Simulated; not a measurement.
# Angle-resolved view of the (110) face of bcc Ta (6-atom slab)

Aim: the bands that angle-resolved photoemission would see on the (110) face of bcc Ta (6-atom slab), and the vacuum level. Spin–orbit coupling is left out of the bands unless a step names it.

Calculated with an electronic-structure code; DFT, PBEsol, plane-wave PAW, scalar-relativistic; PAW set soft_1.

This is a report of a sequence of runs, with most program output left out.

## 1. Starting point

The structure is cubic, space group Im-3m (No. 229). The conventional cell has a = 3.303 Å, b = 3.303 Å, c = 3.303 Å, α = 90.00°, β = 90.00°, γ = 90.00°. Nearest to Ta lie 8 Ta at 2.86 Å.

## 2. The crystal that the slab is cut from

The crystal itself, as given and without relaxation, is the reference for what the surface changes.

Contents of input.yaml:

```yaml
crystal:
  lattice:
    - [-1.65128, 1.65128, 1.65128]
    - [1.65128, -1.65128, 1.65128]
    - [1.65128, 1.65128, -1.65128]
  atoms:
    - { symbol: Ta, position: [0.0, 0.0, 0.0] }
kpoints:
  mp_grid: { grid: [10, 10, 10] }
scf:
  occupations: { method: fermi_dirac, width: 0.05 }
  n_extra_bands: 4
hamiltonian:
  xc: pbesol
  pseudopotentials: { kind: paw, paw: { folder: soft_1 }, xc_functional: pbe }
output:
  forces: true
  stress: true
```

On the command line:

```
> dft run input.yaml --threads 4 --pin off --max-ram 14336MiB --backend cpu --events-out ev --progress --plain --runs-dir out
```

The job ended after 1.9 s (4 threads of AMD EPYC (Zen 3), shared host; peak memory 0.28 GiB; 2.3 s of CPU time).

Numbers from this step:

| Item | Value |
| --- | --- |
| free energy | -9807.4039 eV |
| energy at zero smearing | -9807.3993 eV |
| smearing term TS | 0.009249 eV |
| Fermi energy | 18.34 eV |
| symmetry operations | 48 |
| pressure | -2.322 GPa |

At -2.3 GPa the cell is away from the equilibrium volume of this level: left free, it would shrink.

## 3. Relaxation

System of this step: Ta. The cell holds 6 atoms: 6 Ta. Its edges and angles: a = 2.860 Å, b = 4.671 Å, c = 24.676 Å, α = 90.0°, β = 90.0°, γ = 144.7°. It derives from Ta. How the cell was made: stoichiometric; both faces alike. Regions: L1, 1 atom (1 Ta); L2, 1 atom (1 Ta); L3, 1 atom (1 Ta); mid, 1 atom (1 Ta); rest, 2 atoms (2 Ta). Vacuum lies along c.

The cut or typed positions aren't at rest, and spectra shift with geometry, so the relaxation comes first. 2 atoms are held to stand for the bulk.

Contents of input.yaml:

```yaml
crystal:
  lattice:
    - [2.8601008575, 0.0, 0.0]
    - [-3.81346781, 2.6965289483, 0.0]
    - [0.0, 0.0, 24.6763128564]
  atoms:
    - { symbol: Ta, position: [1.0, 1.0, 0.736589496] }
    - { symbol: Ta, position: [1.0, 0.5, 0.641953698] }
    - { symbol: Ta, position: [1.0, 1.0, 0.547317899] }
    - { symbol: Ta, position: [1.0, 0.5, 0.452682101] }
    - { symbol: Ta, position: [1.0, 1.0, 0.358046302] }
    - { symbol: Ta, position: [1.0, 0.5, 0.263410504] }
kpoints:
  mp_grid: { grid: [18, 18, 1] }
scf:
  occupations: { method: fermi_dirac, width: 0.05 }
  n_extra_bands: 8
hamiltonian:
  xc: pbesol
  pseudopotentials: { kind: paw, paw: { folder: soft_1 }, xc_functional: pbe }
output:
  forces: true
  write_potential: true
  volumetric_format: []
relax:
  f_tol: 0.03
  max_steps: 45
  constraints: [{ sites: [2, 3] }]
```

Wall time 2.3 min (4 threads); peak memory 0.96 GiB.

Step by step:

```csv
step,energy less that of the first step (eV),largest force component (eV/Å)
1,0.0000,0.6867
2,-0.0607,0.7123
3,-0.1028,0.1416
4,-0.1052,0.0599
5,-0.1076,0.0046
```

Forces are held to the 8 operations that the run works with; a distortion that breaks them can't arise in this run.

The atoms that moved most (Å):

```csv
atom,dx,dy,dz,length
Ta1,0.000,0.000,-0.165,0.165
Ta6,0.000,0.000,0.165,0.165
Ta2,0.000,0.000,-0.033,0.033
Ta5,0.000,0.000,0.033,0.033
```

The relaxed structure:

```cif
data_structure
_symmetry_space_group_name_H-M 'P 1'
_symmetry_Int_Tables_number 1
_cell_length_a 2.8601
_cell_length_b 4.6705
_cell_length_c 24.6763
_cell_angle_alpha 90.000
_cell_angle_beta 90.000
_cell_angle_gamma 144.736
_cell_volume 190.31
loop_
_atom_site_label
_atom_site_type_symbol
_atom_site_fract_x
_atom_site_fract_y
_atom_site_fract_z
_atom_site_occupancy
Ta1 Ta 0.00000 0.00000 0.72991 1
Ta2 Ta 0.00000 0.50000 0.64060 1
Ta3 Ta 0.00000 0.00000 0.54732 1
Ta4 Ta 0.00000 0.50000 0.45268 1
Ta5 Ta 0.00000 0.00000 0.35940 1
Ta6 Ta 0.00000 0.50000 0.27009 1
```

This step gave:

```
free energy               : -58841.9565 eV
energy at zero smearing   : -58841.9245 eV
smearing term TS          : 0.06410 eV
Fermi energy              : 8.502 eV
symmetry operations       : 8
work function, upper face : 4.803 eV
work function, lower face : 4.803 eV
```

The relaxation ends 18 meV an atom lower, with a largest force component of 0.0046 eV/Å on the free atoms.

## 4. Layer-resolved bands, DOS and potential

The main run: bands along the zone's path, each state's share in the top and middle regions, the DOS and the planar potential.

Contents of input.yaml:

```yaml
crystal:
  lattice:
    - [2.8601008575, 0.0, 0.0]
    - [-3.81346781, 2.6965289483, 0.0]
    - [0.0, 0.0, 24.6763128564]
  atoms:
    - { symbol: Ta, position: [1.0, 1.0, 0.7299146856] }
    - { symbol: Ta, position: [1.0, 0.5, 0.6405972423] }
    - { symbol: Ta, position: [1.0, 1.0, 0.547317899] }
    - { symbol: Ta, position: [1.0, 0.5, 0.452682101] }
    - { symbol: Ta, position: [1.0, 1.0, 0.3594027577] }
    - { symbol: Ta, position: [1.0, 0.5, 0.2700853144] }
kpoints:
  mp_grid: { grid: [22, 22, 1] }
scf:
  occupations: { method: fermi_dirac, width: 0.05 }
  n_extra_bands: 8
hamiltonian:
  xc: pbesol
  pseudopotentials: { kind: paw, paw: { folder: soft_1 }, xc_functional: pbe }
output:
  forces: true
  write_potential: true
  volumetric_format: []
  dos:
    projected: true
    de: 0.05
    e_range: [-30, 12]
    method: { smearing: { sigma: 0.15, scheme: gaussian } }
  eigenstates:
    kpoints:
      - [0.5, 0.0, 0.0]
      - [0.45833333, 0.0, 0.0]
      - [0.41666667, 0.0, 0.0]
      - [0.375, 0.0, 0.0]
      - [0.33333333, 0.0, 0.0]
      - [0.29166667, 0.0, 0.0]
      # [... 32 more points ...]
      - [0.05, 0.05, 0.0]
      - [0.025, 0.025, 0.0]
    e_range: [-8.0, 4.0]
    unfold:
      supercell_matrix: [[1, 0, 0], [0, 1, 0], [0, 0, 1]]
      layers:
        axis: 3
        edges: [0.107987, 0.406042, 0.406142, 0.593857, 0.593957, 0.892013]
```

The job ended after 84 s (4 threads; peak memory 1.1 GiB).

Numbers from this step:

* free energy: -58841.9567 eV
* energy at zero smearing: -58841.9251 eV
* smearing term TS: 0.06322 eV
* Fermi energy: 8.500 eV
* zero of energy: Fermi level
* share of occupied states in no projected shell: 0.0156 of the occupied states in the window
* DOS at the Fermi level: 7.668 states/eV/cell
* work function, upper face: 4.804 eV
* work function, lower face: 4.804 eV

A(k,E), total over k along the path and E. Zero: Fermi level.

Values in eV⁻¹, 12 rows by 16 columns, each cell a mean:
```
1.90 1.46 1.50 2.58 2.77 0.78 1.92 1.03 2.40 1.97 2.08 1.68 2.34 3.00 1.31 1.45
1.52 2.52 2.46 4.46 4.58 1.41 2.31 1.67 2.30 2.64 2.35 1.49 3.59 5.27 1.60 2.32
1.51 2.60 3.56 4.22 4.71 5.26 2.55 3.31 2.84 2.35 3.92 4.91 4.41 4.37 5.70 2.97
2.40 4.36 5.40 3.38 3.14 5.28 3.77 5.56 3.39 2.38 3.87 5.26 3.94 2.75 4.86 4.35
2.08 4.93 4.62 2.23 1.89 2.19 3.44 3.11 3.30 3.18 4.23 3.20 2.37 1.88 2.08 3.07
2.94 4.64 1.80 0.49 0.36 1.24 0.97 1.56 3.50 3.84 3.36 2.12 0.72 0.33 0.99 1.11
4.85 1.76 1.68 0.80 0.68 1.78 2.46 2.56 2.62 3.57 3.25 2.00 1.15 0.33 1.69 2.23
2.06 0.33 1.27 1.65 1.70 1.84 3.41 2.83 1.86 1.41 0.47 1.55 1.60 1.62 1.53 3.24
0.34 0.14 0.91 1.38 1.44 1.52 0.67 0.40 0.55 0.39 0.16 0.93 1.23 1.64 1.46 0.88
0.13 0.08 0.58 1.09 1.07 0.88 0.16 0.13 0.13 0.12 0.09 0.42 1.17 1.05 1.11 0.18
0.07 0.05 0.23 1.05 1.08 0.36 0.08 0.07 0.07 0.07 0.06 0.12 1.05 0.94 0.72 0.09
0.05 0.04 0.07 1.07 1.12 0.10 0.05 0.05 0.05 0.05 0.04 0.06 0.76 1.38 0.23 0.05
```
Columns: k along the path (Å⁻¹) from 0 to 7.16 (not evenly spaced); rows upwards: E (eV) from -7.7 to 1.71.

A(k,E), top over k along the path and E. Zero: Fermi level.

Ten even steps from '_' (0.01 eV⁻¹) to '@' (2.56 eV⁻¹), each cell a mean:
```
::==..__..--::------__..--..__==--::------::--::------..__::
..::--....::==++++::__::..::__::::..::::......==++++==__..::
....==--::::******....::--::..::----::::::....==****--__::--
::::::++====******==::--::--::--====++++**----++******..--::
..::::----**==++++##**------====--::--++++****++++++**##==--
....--****++**++**%%%%--::--**==--::::==**@@****++++**@@++::
----++****++--::--++**++--++%%==----::====##**==::--==****==
::====##%%++========++##@@%%##++----++****++++========++**%%
..--**##**==::..........::::::**----**++==::--::::........::
::==##==::::________..____..::==----====----..________....__
::++##--::..______..::......::==++++**++--::::________..::..
++##::::..::______::::::----::--++**++++==::::..____..::::--
##==__..::....____::::------==::::::::..--::::..____::::::--
==..____....::__::::::==++==--::::::______::..::....::..--++
..______....::--::..::--::::__......______......----....--::
__________....::....::____________________......::::..::..__
__________............______________________............____
__________..........________________________............____
__________..........__________________________........______
____________..__....__________________________::__....______
____________..::..____________________________..::::________
______________....______________________________....________
```
Columns: k along the path (Å⁻¹) from 0 to 7.16 (not evenly spaced); rows upwards: E (eV) from -7.7 to 1.71.

A(k,E), middle over k along the path and E. Zero: Fermi level.

Values in eV⁻¹, 12 rows by 16 columns, each cell a mean:
```
0.39 0.35 0.44 0.64 0.64 0.14 0.56 0.29 0.64 0.61 0.63 0.40 0.56 0.73 0.22 0.43
0.55 0.40 0.71 1.48 1.51 0.47 0.73 0.54 0.69 0.55 0.56 0.44 1.15 1.82 0.50 0.75
0.60 0.84 1.10 1.33 1.58 1.83 0.87 1.16 0.82 0.77 1.11 1.61 1.42 1.38 2.02 1.00
0.75 1.54 1.87 1.18 1.01 1.71 1.20 1.79 1.29 0.88 1.51 1.70 1.39 0.89 1.56 1.40
0.78 1.63 1.43 0.56 0.46 0.68 1.25 1.05 0.80 0.95 1.32 1.15 0.61 0.45 0.60 1.10
1.08 1.54 0.53 0.15 0.11 0.46 0.33 0.49 1.23 1.28 1.01 0.60 0.23 0.10 0.36 0.39
1.43 0.67 0.56 0.28 0.24 0.48 0.75 0.74 0.86 1.18 1.21 0.62 0.38 0.12 0.50 0.64
0.75 0.12 0.43 0.56 0.58 0.57 1.12 1.04 0.62 0.49 0.17 0.55 0.52 0.60 0.46 1.06
0.12 0.05 0.30 0.42 0.43 0.53 0.26 0.15 0.23 0.15 0.06 0.33 0.38 0.48 0.49 0.34
0.04 0.03 0.22 0.35 0.35 0.30 0.06 0.05 0.05 0.04 0.03 0.15 0.37 0.36 0.36 0.06
0.02 0.02 0.09 0.30 0.30 0.13 0.03 0.03 0.03 0.02 0.02 0.04 0.32 0.24 0.25 0.03
0.02 0.01 0.03 0.37 0.39 0.04 0.02 0.02 0.02 0.02 0.01 0.02 0.29 0.45 0.09 0.02
```
Columns: k along the path (Å⁻¹) from 0 to 7.16 (not evenly spaced); rows upwards: E (eV) from -7.7 to 1.71.

Peaks of A(k,E) at the labelled points: for each region the eleven nearest the zero at most, each over 6 % of that point's highest, and the highest may be left out; weight and spread sum the levels within three half widths or 0.3 eV, so near peaks share levels. Peaks of the spectral function, the first 40 of 104 rows:

```csv
point,weight on,E (eV),A (1/eV),weight near the peak,rms spread of levels (eV)
"(½,0)",total,-3.78,6.189,6,0.29
"(½,0)",total,-3.14,4.671,4,0.202
"(½,0)",total,-2.42,2.264,1,0
"(½,0)",total,-1.5,2.476,3,0.229
"(½,0)",total,-1.14,3.049,3,0.229
"(½,0)",total,0.3,3.393,2,0.024
"(½,0)",top,-3.78,2.174,2.162,0.277
"(½,0)",top,-2.42,0.698,0.303,0
"(½,0)",top,-1.04,1.117,1.033,0.223
"(½,0)",top,0.3,0.998,0.578,0.024
"(½,0)",middle,-4.26,1.068,1.456,0.232
"(½,0)",middle,-3.8,1.85,1.674,0.285
"(½,0)",middle,-3.1,1.791,1.16,0.141
"(½,0)",middle,-2.42,0.868,0.394,0
"(½,0)",middle,-1.52,0.994,0.932,0.211
"(½,0)",middle,-1.2,0.922,0.932,0.211
"(½,0)",middle,0.3,1.397,0.843,0.024
Γ,total,-6.16,1.818,1,0
Γ,total,-5.18,2.051,2,0.259
Γ,total,-4.6,2.866,3,0.298
Γ,total,-1.56,3.282,3,0.291
Γ,total,-0.96,2.73,5,0.441
Γ,total,-0.4,5.354,4,0.246
Γ,total,0.66,6.639,8,0.337
Γ,total,1.08,4.307,6,0.35
Γ,total,1.58,2.652,3,0.228
Γ,top,-6.16,0.584,0.316,0
Γ,top,-5.18,0.722,0.788,0.258
Γ,top,-4.64,0.987,1.001,0.286
Γ,top,-1.56,1.286,1.028,0.254
Γ,top,-0.94,0.804,1.892,0.468
Γ,top,-0.42,2.053,1.428,0.208
Γ,top,0.32,1.77,1.728,0.203
Γ,top,0.66,1.957,2.629,0.358
Γ,top,1.12,1.707,2.063,0.337
Γ,middle,-7.2,0.32,0.621,0.24
Γ,middle,-6.16,0.649,0.368,0
Γ,middle,-5.18,0.606,0.423,0.238
Γ,middle,-4.5,1.092,0.703,0.072
Γ,middle,-1.62,0.745,0.396,0.054
```

The DOS has structure finer than the step of the table below, so its rows give means over 0.5 eV, whole bins alone (the curve runs from -9.57 to 1.43 eV). Peaks (eV: height): total -2.98: 6.59, -1.38: 11.5, -0.47: 10.7; Ta 5d -2.98: 5.56, -1.38: 11.0, -0.47: 9.12; Ta 6s -5.78: 0.812, -4.17: 1.48, -0.47: 1.07; Ta 6p* -2.98: 0.133, -1.38: 0.270, 0.33: 0.531.

* holds the states left over by the projection beside any projected weight of its own. DOS against E, zero at the Fermi level; means over each step; values in states/eV/cell:

```csv
E (eV),total,Ta 5d,Ta 6s,Ta 6p*
-8.5,0,0,0,0
-8.0,0.0252,3.7e-5,0.0249,2.3e-4
-7.5,0.199,8.6e-4,0.195,0.00274
-7.0,0.394,0.00622,0.380,0.00849
-6.5,0.480,0.0167,0.450,0.0133
-6.0,0.699,0.0509,0.627,0.0217
-5.5,0.858,0.105,0.724,0.0286
-5.0,1.23,0.274,0.921,0.0392
-4.5,2.46,1.14,1.26,0.0560
-4.0,3.85,2.40,1.38,0.0741
-3.5,4.75,3.55,1.11,0.0881
-3.0,6.17,5.16,0.896,0.122
-2.5,3.68,3.25,0.352,0.0820
-2.0,3.25,3.04,0.140,0.0778
-1.5,9.90,9.49,0.185,0.226
-1.0,8.18,7.61,0.333,0.231
-0.5,9.76,8.40,0.904,0.453
0.0,7.75,6.56,0.694,0.498
0.5,4.99,4.12,0.406,0.470
1.0,3.16,2.52,0.248,0.395
```

Sums over each group's atoms; a table of it gives point samples, which can step over narrow peaks. The DOS of the group by E, zero at the Fermi level; 7 of 10 lines; values in states/eV:

```csv
E (eV),other layers: Ta 5d,layer 1: Ta 5d,layer 3: Ta 5d,middle: Ta 5d,layer 2: Ta 5d,other layers: Ta 6s,layer 1: Ta 6s
-9.53,0,0,0,0,0,0,0
-9.12,0,0,0,0,0,0,0
-8.72,0,0,0,0,0,0,0
-8.32,0,0,0,0,0,0,0
-7.72,9.8e-5,6.4e-5,1.3e-5,1.3e-5,3.4e-5,0.0321,0.00812
-7.33,6.1e-4,3.7e-4,1.6e-4,1.6e-4,2.4e-4,0.0599,0.0164
-6.92,0.00256,0.00142,0.00108,0.00108,0.00114,0.141,0.0476
-6.53,0.00406,0.00224,0.00262,0.00262,0.00183,0.141,0.0478
-6.12,0.0113,0.00700,0.00720,0.00720,0.00431,0.191,0.0819
-5.72,0.0248,0.0130,0.0159,0.0159,0.0118,0.255,0.114
-5.12,0.0671,0.0336,0.0385,0.0385,0.0335,0.282,0.139
-4.72,0.155,0.0671,0.0856,0.0856,0.0875,0.354,0.173
-4.33,0.540,0.182,0.382,0.382,0.358,0.451,0.210
-3.92,0.858,0.321,0.394,0.394,0.536,0.458,0.238
-3.52,1.14,0.432,0.522,0.522,0.710,0.369,0.205
-3.12,1.84,0.767,0.794,0.794,1.07,0.355,0.221
-2.52,1.03,0.473,0.570,0.570,0.553,0.118,0.0826
-2.12,0.810,0.444,0.363,0.363,0.366,0.0517,0.0396
-1.73,2.16,0.990,0.892,0.892,1.17,0.0649,0.0494
-1.32,3.52,1.70,1.79,1.79,1.82,0.0851,0.0521
-0.93,2.18,1.28,1.17,1.17,0.892,0.129,0.0898
-0.53,2.98,1.88,1.47,1.47,1.09,0.374,0.256
0.07,2.10,1.19,1.06,1.06,0.908,0.250,0.174
0.47,1.49,0.934,0.555,0.555,0.558,0.157,0.117
0.88,0.973,0.617,0.322,0.322,0.356,0.0991,0.0777
1.27,1.02,0.672,0.296,0.296,0.348,0.0911,0.0679
```

This run's widths, added to any smearing of the DOS itself: Gaussian 0.6 eV, Lorentzian 0.1 eV plus 0.08 an eV of depth. Intensity against binding energy, zero at the Fermi level; values in % of the maximum within 13 eV:

```csv
binding energy (eV),21.2 eV,60 eV,1486.7 eV,5950 eV,8047.8 eV
-1.0,2.08,2.10,2.11,2.17,2.21
-0.5,7.12,7.21,7.21,7.40,7.52
0.0,48.2,49.0,48.8,50.1,50.9
0.5,93.0,95.1,93.6,95.6,96.8
1.0,96.3,97.2,96.4,96.9,97.2
1.5,92.8,92.5,92.8,92.7,92.6
2.0,51.9,52.1,52.0,52.4,52.6
2.5,43.8,43.6,44.6,45.9,46.8
3.0,50.4,50.0,52.1,54.7,56.4
3.5,40.9,40.6,43.1,46.9,49.2
4.0,27.4,27.1,30.0,34.5,37.2
4.5,15.2,15.0,17.7,21.9,24.6
5.0,6.81,6.90,8.79,12.3,14.5
5.5,3.36,3.51,4.95,7.77,9.55
6.0,1.93,2.07,3.22,5.51,6.96
6.5,1.20,1.32,2.20,3.98,5.10
7.0,0.808,0.895,1.55,2.87,3.71
7.5,0.581,0.633,1.04,1.87,2.39
8.0,0.443,0.467,0.672,1.08,1.34
8.5,0.356,0.366,0.465,0.660,0.783
9.0,0.295,0.300,0.360,0.477,0.550
9.5,0.249,0.253,0.295,0.376,0.427
```

Maxima picked by a test of local sharpness, so broad peaks and shoulders can be missing; peaks within 0.45 eV of a curve's cut are left out. Valence peaks, by row:

```csv
photon energy (eV),binding energy (eV),height (% of the maximum within 13 eV),main shell,its share (%)
21.2,3,50.56,Ta 5d,99.79
21.2,1.25,100,Ta 5d,99.85
60,3,50.14,Ta 5d,99.3
60,1.25,100,Ta 5d,99.8
60,0.65,96.98,Ta 5d,99.6
1487,3,52.18,Ta 5d,96.21
1487,1.25,100,Ta 5d,99.11
1487,0.65,95.26,Ta 5d,98.05
5950,3,54.86,Ta 5d,90.23
5950,1.25,100,Ta 5d,97.66
5950,0.6,96.94,Ta 5d,94.67
8048,3.05,56.61,Ta 5d,86.3
8048,1.25,100,Ta 5d,96.78
8048,0.6,98.08,Ta 5d,92.71
```

From the Fermi level. Planar mean, electrostatic potential against z:

```csv
z (Å),"planar mean, electrostatic potential (eV)"
0.0,4.80
0.5,4.80
1.0,4.80
1.5,4.80
2.0,4.80
2.5,4.80
3.0,4.79
3.5,4.76
4.0,4.66
4.5,4.34
5.0,3.32
5.5,0.310
6.0,-8.17
6.5,-17.5
7.0,-15.0
7.5,-4.62
8.0,-4.08
8.5,-14.3
9.0,-17.5
9.5,-8.46
10.0,-1.55
10.5,-7.52
11.0,-17.1
11.5,-14.9
12.0,-4.26
12.5,-1.93
13.0,-11.3
13.5,-17.9
14.0,-11.5
14.5,-2.23
15.0,-4.77
15.5,-15.4
16.0,-16.9
16.5,-7.22
17.0,-2.62
17.5,-11.3
18.0,-18.2
18.5,-12.2
19.0,-1.84
19.5,2.60
20.0,4.11
20.5,4.59
21.0,4.74
21.5,4.79
22.0,4.80
22.5,4.80
23.0,4.80
23.5,4.80
24.0,4.80
24.5,4.80
```

(Part 1 of 2 ends here.)

[Logs are printed without paths, hosts, clocks, repeated set-up lines and the standing remarks that a program may print on its own settings, such as how far it seeks lower states.]

[Hosts, paths, dates, database ids (printed as entryN), source tags and the programs' standing remarks are cut or masked in the printed files.]

[Maps of the electrostatic potential energy from the program leave out the sawtooth potential of an applied field or a dipole correction, so their vacuum need not be flat; work functions include it.]
